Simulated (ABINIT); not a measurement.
# Quasiparticle gap of Mg2Si (Fm-3m) in ABINIT

Wanted: ground state, empty states, screening and self-energy for Mg2Si (Fm-3m).

Main program and level: ABINIT 10.8.3; PBE and many-body steps on it, plane waves.

## (1) Starting point

It takes space group Fm-3m (No. 225, cubic). Conventional cell: a = 6.350 Å, b = 6.350 Å, c = 6.350 Å, α = 90.00°, β = 90.00°, γ = 90.00°. Nearest to Mg lie 4 Si at 2.75 Å. Si has 8 Mg at 2.75 Å nearest. Farther neighbours are not listed.

The cell and positions come from the Crystallography Open Database and are kept as given unless a step says otherwise.

## (2) Ground state

This step: ABINIT 10.8.3; DFT, PBE, plane waves, norm-conserving pseudopotentials.

The ground-state density comes first.

Contents of run.abi:

```
acell 3*1.0 Angstrom
rprim 
  -0.000000000000 3.175000000000 3.175000000000
  3.175000000000 -0.000000000000 3.175000000000
  3.175000000000 3.175000000000 -0.000000000000
ntypat 2
znucl 12 14
natom 3
typat 1 1 2
xred 
  0.250000000000 0.250000000000 0.250000000000
  0.750000000000 0.750000000000 0.750000000000
  0.000000000000 0.000000000000 0.000000000000
pp_dirpath "pseudos"
pseudos "Mg.upf, Si.upf"
ecut 38
ngkpt 6 6 6
nshiftk 1
shiftk 0 0 0
kptopt 1
chksymbreak 0
nband 17
occopt 1
tolvrs 1e-10
nstep 60
prtwf 0
optforces 0
optstress 0
indata_prefix "in"
outdata_prefix "out"
tmpdata_prefix "tmp"
```

On the command line:

```bash
OMP_NUM_THREADS=1 mpirun -n 4 abinit run.abi > log
```

Numbers of over 12 decimals in the logs are rounded to 6 here.

Log:

```text
.Version 10.8.3 of ABINIT. v10.8.2 released Aug 2026.

 Symmetries : space group Fm -3 m (#225); Bravais cF (face-center cubic)
================================================================================
 Values of the parameters that define the memory need of the present run
     intxc =       0    ionmov =       0      iscf =       7    lmnmax =       6
     lnmax =       6     mgfft =      48  mpssoang =       3    mqgrid =    3001
     natom =       3  nloc_mem =       1    nspden =       1   nspinor =       1
    nsppol =       1      nsym =      48    n1xccc =    2501    ntypat =       2
    occopt =       1   xclevel =       2
-    mband =          17        mffmem =           1         mkmem =           4
       mpw =        4852          nfft =      110592          nkpt =          16
================================================================================
  Rough estimation (10% accuracy) of disk space for files :
================================================================================

--------------------------------------------------------------------------------
------------- Echo of variables that govern the present computation ------------
--------------------------------------------------------------------------------
 -outvars: echo values of preprocessed input variables --------
            acell      1.8897261259E+00  1.8897261259E+00  1.8897261259E+00 Bohr

      chksymbreak           0
             ecut      3.80000000E+01 Hartree
-          fftalg         312

              ixc     -101130
              kpt      0.00000000E+00  0.00000000E+00  0.00000000E+00
                       1.66666667E-01  0.00000000E+00  0.00000000E+00
                       3.33333333E-01  0.00000000E+00  0.00000000E+00
                       5.00000000E-01  0.00000000E+00  0.00000000E+00
                       1.66666667E-01  1.66666667E-01  0.00000000E+00
                       3.33333333E-01  1.66666667E-01  0.00000000E+00
                       5.00000000E-01  1.66666667E-01  0.00000000E+00
                      -3.33333333E-01  1.66666667E-01  0.00000000E+00
                      -1.66666667E-01  1.66666667E-01  0.00000000E+00
   [... 5 further rows ...]
                      -3.33333333E-01  3.33333333E-01  1.66666667E-01
                      -3.33333333E-01  5.00000000E-01  1.66666667E-01
         kptrlatt        6    0    0      0    6    0      0    0    6
          kptrlen      5.09106738E+01
P           mkmem           4
            natom           3
            nband          17
            ngfft          48      48      48
             nkpt          16
            nstep          60
             nsym          48
           ntypat           2
              occ      2.000000  2.000000  2.000000  2.000000  2.000000  2.000000
                       2.000000  2.000000  2.000000  2.000000  2.000000  2.000000
                       0.000000  0.000000  0.000000  0.000000  0.000000
        optforces           0
        optstress           0
            prtwf           0
            rprim     -0.0000000000E+00  3.1750000000E+00  3.1750000000E+00
[...]
spgroup         225

           tolvrs      1.00000000E-10

             xred      2.5000000000E-01  2.5000000000E-01  2.5000000000E-01
[...]
znucl       12.00000   14.00000

================================================================================

 chkinp: Checking input parameters for consistency.

================================================================================
== DATASET  1 ==================================================================
-   mpi_nproc: 4, omp_nthreads: 1 (-1 if OMP is not activated)

--- !DatasetInfo
iteration_state: {dtset: 1, }
dimensions: {natom: 3, nkpt: 16, mband: 17, nsppol: 1, nspinor: 1, nspden: 1, mpw: 4852, }
cutoff_energies: {ecut:  38.0, pawecutdg:  -1.0, }
electrons: {nelect:   2.40000000E+01, charge:   0.00000000E+00, occopt:   1.00000000E+00, tsmear:   1.00000000E-02, }

 Real(R)+Recip(G) space primitive vectors, cartesian coordinates (Bohr,Bohr^-1):
 R(1)=  0.0000000  5.9998804  5.9998804  G(1)= -0.0833350  0.0833350  0.0833350
 R(2)=  5.9998804  0.0000000  5.9998804  G(2)=  0.0833350 -0.0833350  0.0833350
 R(3)=  5.9998804  5.9998804  0.0000000  G(3)=  0.0833350  0.0833350 -0.0833350
 Unit cell volume ucvol=  4.3197418E+02 bohr^3
 Angles (23,13,12)=  6.00000000E+01  6.00000000E+01  6.00000000E+01 degrees

 getcut: wavevector=  0.0000  0.0000  0.0000  ngfft=  48  48  48
         ecut(hartree)=     38.000   => boxcut(ratio)=   2.03858

--- Pseudopotential description ------------------------------------------------
- Mg Generated using ONCVPSP code by D. R. Hamann
- 12.00000  10.00000  171031                  znucl, zion, pspdat
12 -101130 1 -1 1510                          pspcod,pspxc,lmax,lloc,mmax
     nproj     2     2     0
  pspatm : epsatm=    9.22893308
         --- l  ekb(1:nproj) -->
[...]
pspatm: atomic psp has been read  and splines computed

- Si Generated using ONCVPSP code by D. R. Hamann
- 14.00000   4.00000  171031                  znucl, zion, pspdat
12 -101130 2 -1 1510                          pspcod,pspxc,lmax,lloc,mmax
     nproj     2     2     2
  pspatm : epsatm=    9.34321561
         --- l  ekb(1:nproj) -->
[...]
pspatm: atomic psp has been read  and splines computed

   6.67225963E+02                                ecore*ucvol(ha*bohr**3)
--------------------------------------------------------------------------------

_setup2: Arith. and geom. avg. npw (full set) are    4834.755    4834.745

================================================================================

--- !BeginCycle
iteration_state: {dtset: 1, }
solver: {iscf: 7, nstep: 60, nline: 4, wfoptalg: 0, }
tolerances: {tolvrs: 1.00E-10, }

     iter   Etot(hartree)      deltaE(h)  residm     vres2
 ETOT  1  -122.95561708975    -1.230E+02 2.446E-01 2.192E+02
 ETOT  2  -123.03980358774    -8.419E-02 4.649E-03 2.455E+00
 ETOT  3  -123.04006110809    -2.575E-04 9.601E-04 7.374E-02
 ETOT  4  -123.04006924573    -8.138E-06 4.068E-04 6.448E-03
 ETOT  5  -123.04007080526    -1.560E-06 9.430E-05 3.578E-04
 ETOT  6  -123.04007083043    -2.517E-08 1.900E-04 2.464E-05
 ETOT  7  -123.04007083137    -9.408E-10 2.941E-05 7.412E-07
 ETOT  8  -123.04007083139    -2.133E-11 5.923E-05 6.525E-09
 ETOT  9  -123.04007083140    -5.215E-12 8.535E-06 5.730E-11

 At SCF step    9       vres2   =  5.73E-11 < tolvrs=  1.00E-10 =>converged.

--- !ResultsGS
iteration_state: {dtset: 1, }
comment   : Summary of ground state results
lattice_vectors:
- [ -0.0000000,   5.9998804,   5.9998804, ]
- [  5.9998804,  -0.0000000,   5.9998804, ]
- [  5.9998804,   5.9998804,  -0.0000000, ]
lattice_lengths: [   8.48511,    8.48511,    8.48511, ]
lattice_angles: [ 60.000,  60.000,  60.000, ] # degrees, (23, 13, 12)
lattice_volume:   4.3197418E+02
convergence: {deltae: -5.215E-12, res2:  5.730E-11, residm:  8.535E-06, diffor:  0.000E+00, }
etotal    :  -1.23040071E+02
entropy   :   0.00000000E+00
fermie    :   1.51128634E-01
cartesian_stress_tensor: null
pressure_GPa: null
xred      :
- [  2.5000E-01,   2.5000E-01,   2.5000E-01, Mg]
- [  7.5000E-01,   7.5000E-01,   7.5000E-01, Mg]
- [  0.0000E+00,   0.0000E+00,   0.0000E+00, Si]
cartesian_forces: null
force_length_stats: {min: null, max: null, mean: null, }

 Integrated electronic density in atomic spheres:
 ------------------------------------------------
 Atom  Sphere_radius  Integrated_density
[...]
2        2.00000          8.29903553
    3        2.00000          1.73912541
================================================================================

 ----iterations are completed or convergence reached----

 Mean square residual over all n,k,spin=   80.745E-09; max=  85.352E-07
 reduced coordinates (array xred) for    3 atoms
       0.250000000000      0.250000000000      0.250000000000
       0.750000000000      0.750000000000      0.750000000000
       0.000000000000      0.000000000000      0.000000000000
 rms dE/dt=  0.0000E+00; max dE/dt=  0.0000E+00; dE/dt below (all hartree)
    1       0.000000000000      0.000000000000      0.000000000000
    2       0.000000000000      0.000000000000      0.000000000000
    3       0.000000000000      0.000000000000      0.000000000000

 cartesian coordinates (angstrom) at end:
    1      1.587500     1.587500     1.587500
    2      4.762500     4.762500     4.762500
    3      0.000000     0.000000     0.000000
 length scales=  1.889726125908  1.889726125908  1.889726125908 bohr
              =  1.000000000000  1.000000000000  1.000000000000 angstroms
 prteigrs : about to open file out_EIG
 Fermi (or HOMO) energy (hartree) =   0.15113   Average Vxc (hartree)=  -0.32806
 Eigenvalues (hartree) for nkpt=  16  k points:
 kpt#   1, nband= 17, wtk=  0.00463, kpt=  0.0000  0.0000  0.0000 (reduced coord)
  -2.64100   -2.64089   -1.42005   -1.42005   -1.42005   -1.41952   -1.41952   -1.41952
  -0.18403    0.15113    0.15113    0.15113    0.21953    0.24535    0.24535    0.24535
   0.35959
 prteigrs : prtvol=0 or 1, do not print more k-points.

--- !EnergyTerms
iteration_state     : {dtset: 1, }
comment             : Components of total free energy in Hartree
kinetic             :  6.94273588482945E+01
hartree             :  4.62183647429201E+01
xc                  : -1.74090552035716E+01
Ewald energy        : -5.56922155105873E+01
psp_core            :  1.54459686978401E+00
local_psp           : -1.31589280604724E+02
non_local_psp       : -3.55398399735147E+01
total_energy        : -1.23040070831399E+02
total_energy_eV     : -3.34809089112606E+03
band_energy         : -2.74835027617157E+01

== END DATASET(S) ==============================================================
================================================================================

 -outvars: echo values of variables after computation  --------
           etotal     -1.2304007083E+02
            nband          17
             nkpt          16
          spgroup         225
 [... the other variables as echoed above ...]

 Calculation completed.
```

Wall time 9.4 s (4 MPI ranks of Intel Xeon 6975P-C (Granite Rapids), shared host); peak memory 0.38 GiB; 37 s of CPU time.

Numbers from this step:

- total energy: -3348.0909 eV
- gap: 0.2027 eV
- k of the valence top: 0, 0, 0
- k of the conduction bottom: 0.5, 0.5, 0
- least direct gap: 1.861 eV

The gap is indirect, with the least direct gap 1.66 eV higher.

[end of part 1 of 3]

[Paths, hosts, dates, memory and timing lines, banners, echoed tables and standing remarks are left out of the program output.]

[Logs are printed without paths, hosts, clocks, repeated set-up lines and the standing remarks that a program may print on its own settings, such as how far it seeks lower states.]

[Runs of the session that timed out or met a known fault of the program may be left out.]

[Hosts, paths, dates, database ids (printed as entryN), source tags and the programs' standing remarks are cut or masked in the printed files.]

[G0W0 gaps are taken among the corrected bands and points alone; a level outside them can change the order at an edge.]

[Where the unnamed code stands beside ABINIT at settings called matched, ABINIT's density can come from a denser mesh and the files from another edition; pairs whose starting gaps differed by over 0.03 eV were left out, so agreement reads better than it is.]
